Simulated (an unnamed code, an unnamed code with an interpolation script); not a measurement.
# Settings in Wannier-interpolated G0W0: Si2N2O (Sinoite)

Wanted: errors and cost of interpolated bands of Si2N2O (Sinoite) under coarser or faulty settings.

Program: the unnamed code. Level of theory: maximally localised Wannier functions, LDA, plane waves, PAW; PAW set soft_1. Results are calculated unless marked as measured.

Most raw output is cut from this account.

### 1. Starting point

The structure is orthorhombic, space group Cmc2_1 (No. 36). Conventional cell: a = 8.869 Å, b = 5.493 Å, c = 4.849 Å, α = 90.00°, β = 90.00°, γ = 90.00°. Nearest to Si lie 1 O at 1.62 Å and 3 N at 1.72 Å. Nearest to N lie 3 Si at 1.72 Å. Nearest to O lie 2 Si at 1.62 Å. Farther neighbours and most contacts between anions are not listed.

As a file:

```cif
data_structure
_symmetry_space_group_name_H-M 'Cmc2_1'
_symmetry_Int_Tables_number 36
_cell_length_a 8.8690
_cell_length_b 5.4930
_cell_length_c 4.8490
_cell_angle_alpha 90.000
_cell_angle_beta 90.000
_cell_angle_gamma 90.000
_cell_volume 236.23
loop_
_atom_site_label
_atom_site_type_symbol
_atom_site_symmetry_multiplicity
_atom_site_Wyckoff_symbol
_atom_site_fract_x
_atom_site_fract_y
_atom_site_fract_z
_atom_site_occupancy
Si1 Si 8 b 0.17712 0.15026 0.27561 1
N1 N 8 b 0.21948 0.12352 0.61977 1
O1 O 4 a 0.50000 0.70780 0.22523 1
```

Geometry: measured cell, ions relaxed with LDA. The runs that relaxed it are not among those shown.

### 2. Wannier model on 8×8×8

Localised functions give a small Hamiltonian that interpolates between mesh points at no cost.

File input.yaml:

```yaml
crystal:
  lattice:
    - [4.4345, -2.7465, 0.0]
    - [4.4345, 2.7465, 0.0]
    - [0.0, 0.0, 4.849]
  atoms:
    - { symbol: Si, position: [0.3273852722, 0.0268627777, 0.7243902137] }
    - { symbol: Si, position: [0.6726147278, 0.9731372223, 0.2243902137] }
    - { symbol: Si, position: [0.9731372223, 0.6726147278, 0.7243902137] }
    - { symbol: Si, position: [0.0268627777, 0.3273852722, 0.2243902137] }
    - { symbol: "N", position: [0.3429996121, 0.0959584202, 0.3802253242] }
    - { symbol: "N", position: [0.6570003879, 0.9040415798, 0.8802253242] }
    - { symbol: "N", position: [0.9040415798, 0.6570003879, 0.3802253242] }
    - { symbol: "N", position: [0.0959584202, 0.3429996121, 0.8802253242] }
    - { symbol: O, position: [0.2077995374, 0.7922004626, 0.7747689242] }
    - { symbol: O, position: [0.7922004626, 0.2077995374, 0.2747689242] }
kpoints:
  mp_grid: { grid: [4, 4, 4] }
hamiltonian:
  xc: lda
  pseudopotentials: { kind: paw, paw: { folder: soft_1 }, xc_functional: pbe }
scf:
  occupations: { method: fixed }
  n_extra_bands: 62
output:
  wannier:
    kmesh: [8, 8, 8]
    projections:
      - { species: "N", l: p, shell: 2 }
      - { species: O, l: p, shell: 2 }
      - { species: Si, l: s, shell: 3 }
      - { species: Si, l: p, shell: 3 }
    minimise: true
    write_hr: true
    seedname: w
    conv_tol: 1.0e-06
    max_iter: 20000
    stability_check: false
    disentanglement:
      window: [-4.62, 18.79]
      frozen_window: [-4.62, 13.15]
      conv_tol: 1.0e-08
```

Launch:

```sh
> dft run input.yaml --threads 3 --pin off --max-ram 92160MiB --backend cuda --events-out ev --progress --plain --runs-dir out --devices 1 --max-vram 13GiB
```

Wall time 33 s (1 × NVIDIA H100 80GB HBM3 (shared by 6 runs) with 3 threads of AMD EPYC 7R13 (Zen 3), shared host); peak memory 1.5 GiB.

This step gave:

```
gauge-invariant spread     : 52.76 Å²
diagonal spread            : 0.06162 Å²
off-diagonal spread        : 6.305 Å²
total spread               : 59.12 Å²
least projectability       : 0.08321
localisation steps         : 145
disentanglement steps      : 425
r.m.s. interpolation error : 7.02e-4 eV
r.m.s. error near the gap  : 0.001093 eV
```

Near the gap the model misses directly solved bands by 1.1 meV r.m.s. and by 13 meV at most in the window tested. This tests the starting bands, not the corrections carried with them.

### 3. Wannier model on 4×4×4

Changes to input.yaml since step 2:

```diff
@@ -26,3 +26,3 @@
   wannier:
-    kmesh: [8, 8, 8]
+    kmesh: [4, 4, 4]
     projections:
```

It took 22 s on 1 × NVIDIA H100 80GB HBM3 (shared by 6 runs) with 3 threads; peak memory 1 GiB.

Numbers from this step:

| Property | Result |
| --- | --- |
| gauge-invariant spread | 47.17 Å² |
| diagonal spread | 0.05164 Å² |
| off-diagonal spread | 6.498 Å² |
| total spread | 53.72 Å² |
| least projectability | 0.07812 |
| localisation steps | 2913 |
| disentanglement steps | 126 |
| r.m.s. interpolation error | 0.003361 eV |
| r.m.s. error near the gap | 0.004938 eV |

Near the gap the model misses directly solved bands by 4.9 meV r.m.s. and by 32 meV at most in the window tested. This tests the starting bands, not the corrections carried with them.

Frozen up to 7.94 eV; above it the model need not follow the bands. The electronic bands at the labelled points (eV, zero at the valence-band top; v1 is the highest filled band, c1 the lowest empty one):

```
     point     v4     v3     v2     v1    c1    c2    c3    c4
         Γ  -1.74  -1.11  -0.84   0.00  4.94  6.36  6.41  7.18
   halfway  -1.94  -1.03  -0.62  -0.15  5.84  5.84  6.90  7.23
         Y  -2.28  -1.00  -0.49  -0.28  6.30  6.49  7.02  7.35
   halfway  -2.28  -0.92  -0.71  -0.35  6.35  6.57  7.05  7.38
        F0  -2.16  -1.14  -0.72  -0.56  6.41  6.76  7.19  7.28
jump to Δ0  -2.16  -1.14  -0.72  -0.56  6.41  6.76  7.19  7.28
   halfway  -1.91  -1.23  -0.99  -0.20  5.84  6.42  6.96  7.48
         Γ  -1.74  -1.11  -0.84   0.00  4.94  6.36  6.41  7.18
   halfway  -1.83  -1.23  -0.62  -0.06  5.62  6.35  6.80  6.89
         Z  -1.50  -1.50  -0.23  -0.23  5.75  5.75  6.36  6.36
   halfway  -1.46  -1.46  -0.61  -0.61  6.39  6.39  6.42  6.42
        B0  -1.35  -1.35  -1.06  -1.06  6.50  6.50  6.98  6.98
jump to G0  -1.35  -1.35  -1.06  -1.06  6.50  6.50  6.98  6.98
   halfway  -1.56  -1.56  -0.78  -0.78  6.14  6.14  6.89  6.89
         T  -1.63  -1.63  -0.65  -0.65  5.99  5.99  6.90  6.90
   halfway  -2.09  -1.13  -0.56  -0.51  6.57  6.59  6.76  7.02
         Y  -2.28  -1.00  -0.49  -0.28  6.30  6.49  7.02  7.35
 jump to Γ  -1.74  -1.11  -0.84   0.00  4.94  6.36  6.41  7.18
   halfway  -1.87  -1.09  -0.89  -0.18  5.68  6.30  6.83  7.38
         S  -1.89  -1.34  -0.73  -0.44  6.69  6.76  6.91  6.98
   halfway  -1.95  -1.25  -0.78  -0.53  6.30  6.37  6.71  7.28
         R  -1.51  -1.51  -0.72  -0.72  6.75  6.75  6.86  6.86
   halfway  -1.53  -1.53  -0.45  -0.45  6.12  6.12  6.47  6.47
         Z  -1.50  -1.50  -0.23  -0.23  5.75  5.75  6.36  6.36
   halfway  -1.71  -1.71  -0.38  -0.38  5.82  5.82  6.78  6.78
         T  -1.63  -1.63  -0.65  -0.65  5.99  5.99  6.90  6.90
```

The same for Kohn-Sham, solved directly:

```
point     v4     v3     v2     v1    c1    c2    c3    c4
    Γ  -1.74  -1.11  -0.84   0.00  4.94  6.36  6.41  7.18
    Y  -2.28  -1.00  -0.49  -0.28  6.30  6.49  7.02  7.35
   F0  -2.16  -1.13  -0.71  -0.56  6.42  6.77  7.18  7.29
   Δ0  -2.16  -1.13  -0.71  -0.56  6.42  6.77  7.18  7.29
    Γ  -1.74  -1.11  -0.84   0.00  4.94  6.36  6.41  7.18
    Z  -1.50  -1.50  -0.23  -0.23  5.75  5.75  6.36  6.36
   B0  -1.35  -1.35  -1.06  -1.06  6.52  6.52  6.98  6.98
   G0  -1.35  -1.35  -1.06  -1.06  6.52  6.52  6.98  6.98
    T  -1.63  -1.63  -0.65  -0.65  5.99  5.99  6.90  6.90
    Y  -2.28  -1.00  -0.49  -0.28  6.30  6.49  7.02  7.35
    Γ  -1.74  -1.11  -0.84   0.00  4.94  6.36  6.41  7.18
    S  -1.89  -1.34  -0.73  -0.44  6.69  6.76  6.91  6.98
    R  -1.51  -1.51  -0.72  -0.72  6.75  6.75  6.86  6.86
    Z  -1.50  -1.50  -0.23  -0.23  5.75  5.75  6.36  6.36
```

### 4. A faulty Wannier input

Changes to input.yaml since step 3:

```diff
@@ -39,4 +39,4 @@
     disentanglement:
-      window: [-4.62, 18.79]
-      frozen_window: [-4.62, 13.15]
+      window: [-4.62, 10.15]
+      frozen_window: [-4.62, 9.95]
       conv_tol: 1.0e-08
```

Run time: 8.2 s. Hardware: 1 × NVIDIA H100 80GB HBM3 (shared by 6 runs) with 3 threads; peak memory 0.94 GiB.

The self-consistent loop converged; the step after it was not made. The program's words: output.wannier: at mesh point 0 (counted from 0) output.wannier.disentanglement.window holds 18 states for 34 functions, beside 0 of inner shells that are left out. Raise the window's top, and output.wannier.disentanglement.top_band where it is typed. No Wannier file is written

The fault put into this input: an outer window with too few states.

### 5. G0W0: 4×4×4 mesh, 542 empty bands, screening to 160 eV, PAW set soft_1 files

Now the one-shot GW correction: screening in the RPA, then the self-energy of the levels asked for.

This step: G0W0 on LDA, plane waves, PAW; PAW set soft_1.

input.yaml, the sections that differ from step 4:

```yaml
scf:
  occupations: { method: fixed }
gw:
  n_empty_bands: 542
  ecut_chi: 160.0
  qp_bands: [v18, c8]
  screening: { model: contour_deformation }
# crystal, kpoints, hamiltonian: as in step 4
# output: removed
```

Wall time 2.7 min (1 × NVIDIA H100 80GB HBM3 (shared by 6 runs) with 3 threads); peak memory 2 GiB; 4.7 min of CPU time.

The G0W0 gap on the mesh is 7.024 eV.

### 6. G0W0: 2×2×2 mesh, 542 empty bands, screening to 160 eV, PAW set soft_1 files

Changes to input.yaml since step 5:

```diff
@@ -17,3 +17,3 @@
 kpoints:
-  mp_grid: { grid: [4, 4, 4] }
+  mp_grid: { grid: [2, 2, 2] }
 hamiltonian:
```

Elapsed: 19 s, on 1 × NVIDIA H100 80GB HBM3 (shared by 6 runs) with 3 threads; peak memory 1.4 GiB; 22 s of CPU time.

The G0W0 gap on the mesh is 7.039 eV.

### 7. G0W0: 4×4×4 mesh, 252 empty bands, screening to 96 eV, PAW set soft_1 files

Changes to input.yaml since step 6:

```diff
@@ -17,3 +17,3 @@
 kpoints:
-  mp_grid: { grid: [2, 2, 2] }
+  mp_grid: { grid: [4, 4, 4] }
 hamiltonian:
@@ -24,4 +24,4 @@
 gw:
-  n_empty_bands: 542
-  ecut_chi: 160.0
+  n_empty_bands: 252
+  ecut_chi: 96
   qp_bands: [v18, c8]
```

The job ended after 40 s (1 × NVIDIA H100 80GB HBM3 (shared by 6 runs) with 3 threads; peak memory 1.4 GiB; 55 s of CPU time).

The G0W0 gap on the mesh is 6.840 eV.

### 8. G0W0: 4×4×4 mesh, 542 empty bands, screening to 160 eV, plasmon pole, PAW set soft_1 files

Changes to input.yaml since step 7:

```diff
@@ -24,5 +24,5 @@
 gw:
-  n_empty_bands: 252
-  ecut_chi: 96
+  n_empty_bands: 542
+  ecut_chi: 160.0
   qp_bands: [v18, c8]
-  screening: { model: contour_deformation }
+  screening: { model: godby_needs }
```

The job ended after 6.6 min (1 × NVIDIA H100 80GB HBM3 (shared by 6 runs) with 3 threads; peak memory 4.6 GiB; 15 min of CPU time).

The G0W0 gap on the mesh is 6.963 eV.

### 9. Interpolated results

Times are wall times on 1 × NVIDIA H100 80GB HBM3 (shared by 6 runs) with 3 threads of AMD EPYC 7R13 (Zen 3), shared host, good to a factor of about two.

```
GW mesh  empty bands  cutoff (eV)            frequency  gap on mesh (eV)  gap over zone (eV)  direct gap (eV)  valence width (eV)  GW time
  4×4×4          542          160  contour deformation             7.024               7.024            7.024              10.103  2.7 min
  2×2×2          542          160  contour deformation             7.039               7.042            7.042              10.088     19 s
  4×4×4          252           96  contour deformation             6.840               6.840            6.840              10.212     40 s
  4×4×4          542          160         plasmon pole             6.963               6.963            6.963              10.290  6.6 min
```

### 10. Summary of results

```json
{"4×4×4 mesh, 542 empty bands, screening to 160 eV, PAW set soft_1 files": "7.02 eV", "2×2×2 mesh, 542 empty bands, screening to 160 eV, PAW set soft_1 files": "7.04 eV", "4×4×4 mesh, 252 empty bands, screening to 96 eV, PAW set soft_1 files": "6.84 eV", "4×4×4 mesh, 542 empty bands, screening to 160 eV, plasmon pole, PAW set soft_1 files": "6.96 eV"}
```

In words: The largest change, −0.18 eV in the gap over the zone, comes with 4×4×4 mesh, 252 empty bands, screening to 96 eV, PAW set soft_1 files. The first run is a reference, not a converged one, and where a row moves several settings no single cause can be named. Rows on another GW mesh add that mesh's corrections to the bands of the one model. Coarser Wannier mesh (4×4×4): the miss near the gap goes from 1 (the model on 8×8×8) to 5 meV and the total spread from 59.1 to 53.7 Å². With 2×2×2 mesh, 542 empty bands, screening to 160 eV, PAW set soft_1 files the gap over the zone moves by +0.02 eV and that on the mesh by +0.02 eV. With 4×4×4 mesh, 252 empty bands, screening to 96 eV, PAW set soft_1 files the gap over the zone moves by −0.18 eV and that on the mesh by −0.18 eV. With 4×4×4 mesh, 542 empty bands, screening to 160 eV, plasmon pole, PAW set soft_1 files the gap over the zone moves by −0.06 eV and that on the mesh by −0.06 eV. Gaps over the zone and on the mesh differ where an edge lies off the mesh, or where a GW run starts from another density: the starting gap over the zone is 4.942 eV, on the GW meshes it is 4.942 eV and 4.939 eV.

[Paths, hosts, dates, memory and timing lines, banners, echoed tables and standing remarks are left out of the program output.]

[Logs are printed without paths, hosts, clocks, repeated set-up lines and the standing remarks that a program may print on its own settings, such as how far it seeks lower states.]

[Runs of the session that timed out or met a known fault of the program may be left out.]

[Hosts, paths, dates, database ids (printed as entryN), source tags and the programs' standing remarks are cut or masked in the printed files.]
